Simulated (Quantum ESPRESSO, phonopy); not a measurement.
## RbBr: pressure against volume, fitted and tested on a withheld row

The database entry behind the starting cell differs from later determinations by our own check (about 0.5 % short), so it need not match the best structure at ambient conditions.

System: RbBr, 1 Rb and 1 Br in the cell, space group Fm-3m. From the study “RbBr (Fm-3m): a volume series of phonon spectra”.

Method: DFT PBE, scalar-relativistic, plane waves, GBRV ultrasoft pseudopotentials (Quantum ESPRESSO 7.5). Settings shared by all rows: cutoff 40 Ry. The supercell is 8.3 Å across at its narrowest and was not tested against a larger one: only its own wavevectors are exact, and acoustic branches between them, with the entropy at low temperature, can be off.

Results; the value marked ? is withheld:

```
volume (Å³/atom)  pressure (GPa)
          42.274               ?
          43.137           0.001
              44          -0.224
          44.862          -0.423
          45.725          -0.600
          46.803          -0.793
```

**Question.** Choose a law, fit it, and give the withheld pressure (volume = 42.274 Å³/atom).

**Law.** The bulk modulus is B = −dP/d ln V, and it changes with volume, so the pressure is fitted as a parabola in u = ln(V/44.862). In symbols, P = c0 + c1 u + c2 u², with pressure in GPa.

**Fit.** Least squares on 5 rows gives c0 = -0.42305, c1 = -9.80618 and c2 = 25.4737.

```
volume (Å³/atom)          u  computed      fit  computed − fit
          43.137   -0.03921     0.001   0.0006          0.0004
              44  -0.019401    -0.224  -0.2232         -0.0008
          44.862          0    -0.423  -0.4230          0.0000
          45.725   0.019054    -0.600  -0.6006          0.0006
          46.803   0.042356    -0.793  -0.7927         -0.0003
```

At V = 44.862, where u = 0, the slope gives B = −dP/d ln V = 9.81 GPa. The fit crosses zero pressure at u = -0.0392, V = 43.14 Å³/atom.

**Prediction.** At volume = 42.274 Å³/atom, u = -0.059419, so the law predicts 0.2496 GPa. The computed value is 0.253 GPa, 0.0034 above the prediction (1.4 % of it). The row lies beyond the fitted rows, so this is an extrapolation. The miss is 6.8 times the rms residual of the fit, 0.0005.

Wall times in the study that this comes from, which may hold more runs than are used here (PBE, RbBr, cutoff 40 Ry), on shared hosts:

| program | run | atoms | k-mesh | supercell | hardware | runs | wall time |
| --- | --- | --- | --- | --- | --- | --- | --- |
| Quantum ESPRESSO's pw.x | SCF | 2 | 4×4×4 | – | 4 MPI ranks of Arm Neoverse N1 | 1 | 4.8 s |
| Quantum ESPRESSO's pw.x | cell relaxation | 2 | 6×6×6 | – | 4 MPI ranks of Arm Neoverse N1 | 1 | 50 s |
| Quantum ESPRESSO's pw.x | SCF | 2 | 8×8×8 | – | 4 MPI ranks of Arm Neoverse N1 | 6 | 10 to 11 s each |
| Quantum ESPRESSO's ph.x | phonons by linear response | 2 | 8×8×8 | – | 4 MPI ranks of Arm Neoverse N1 | 6 | 3.2 to 3.3 min each |
| Quantum ESPRESSO's pw.x | SCF | 16 in the unit cell | 2×2×2 | 2×2×2 | 2 MPI ranks of Arm Neoverse N1 | 7 | 4.8 to 5.4 min each |

Each time is that of one step. Some steps read the files of earlier runs, which need not all be listed here.

[Logs are printed without paths, hosts, clocks, repeated set-up lines and the standing remarks that a program may print on its own settings, such as how far it seeks lower states.]

[Hosts, paths, dates, database ids (printed as entryN), source tags and the programs' standing remarks are cut or masked in the printed files.]

[A step with changed settings may run another functional than the one named; its input shows which.]
